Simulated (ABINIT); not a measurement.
Related calculations, starting from GaN (F-43m).

Symmetry: F-43m, No. 216, cubic system. The conventional cell has a = 4.507 Å, b = 4.507 Å, c = 4.507 Å, α = 90.00°, β = 90.00°, γ = 90.00°. Nearest to Ga lie 4 N at 1.95 Å. N has 4 Ga at 1.95 Å nearest. Farther neighbours and most contacts between anions are not listed.

```
Ga N
1.0
     0.00000    2.25350    2.25350
     2.25350    0.00000    2.25350
     2.25350    2.25350    0.00000
Ga N
1 1
Cartesian
  0.0000 0.0000 0.0000
  3.3803 3.3803 3.3803
```

The cell and positions are those that the Materials Project relaxed with its own functionals (PBE, PBE+U or r2SCAN), kept fixed. This is not the form that GaN usually takes at ambient conditions.

One G0W0 run on LDA (6×6×6 mesh, 91 bands, screening to 179.6 eV, Godby-Needs plasmon pole) corrected all points of the mesh. The rows give the highest filled level at some of them and its correction, each set counted from its own valence top. Program: ABINIT 10.8.3.

```csv
k point,LDA level (eV),correction (eV)
"(-0.333, 0.500, 0.167)",-3.465,-0.265
"(-0.333, 0.333, 0.167)",-2.397,-0.167
"(-0.333, 0.333, 0.000)",-1.831,-0.130
"(0.333, 0.167, 0.000)",-1.378,-0.106
"(0.167, 0.167, 0.000)",-0.7994,-0.066
"(0.167, 0.000, 0.000)",-0.2735,-0.021
```

**Question.** Fit the values against the LDA level by a straight line and predict the withheld point, (0.333, 0.333, 0.000) (LDA level = -2.138). How good is the prediction?

Least squares: the means are x = -1.691 and y = -0.126 eV; Σ(x − x̄)(y − ȳ) = 0.4852 and Σ(x − x̄)² = 6.567, so the slope is 0.07388.

correction: -0.001 +0.0739 x eV, with an r.m.s. residual of 0.007 eV. It predicts -0.159 eV; the run gave -0.155 eV, a miss of +0.004 eV, 2 % of the range of the series. The prediction is good.

A rigid shift has slope zero. Here the highest filled band is stretched by 7.4 %, and over these points the correction spans 0.24 eV.

Limits: not at the basis limit; no spin-orbit coupling.

Measured cost of this study's runs, whether or not they are used above (ABINIT, LDA, GaN, 2 atoms, cutoff 45 Ha), all on 4 MPI ranks of Arm Neoverse V1, shared host:

| run | k-mesh | bands | screening cutoff | frequencies | wall time |
| --- | --- | --- | --- | --- | --- |
| SCF | 8×8×8 | – | – | – | 15 s |
| states at fixed density | 6×6×6 | 99 | – | – | 40 s |
| screening | 6×6×6 | 91 | 6.6 Ha | plasmon pole | 85 s |
| G0W0 self-energy | 6×6×6 | 91 | 6.6 Ha | plasmon pole | 4.4 min |

Each time is that of one step. Some steps read the files of earlier runs, which need not all be listed here.

[Paths, hosts, dates, memory and timing lines, banners, echoed tables and standing remarks are left out of the program output.]

[Logs are printed without paths, hosts, clocks, repeated set-up lines and the standing remarks that a program may print on its own settings, such as how far it seeks lower states.]

[Runs of the session that timed out or met a known fault of the program may be left out.]

[Hosts, paths, dates, database ids (printed as entryN), source tags and the programs' standing remarks are cut or masked in the printed files.]

[G0W0 gaps are taken among the corrected bands and points alone; a level outside them can change the order at an edge.]

[Where the unnamed code stands beside ABINIT at settings called matched, ABINIT's density can come from a denser mesh and the files from another edition; pairs whose starting gaps differed by over 0.03 eV were left out, so agreement reads better than it is.]
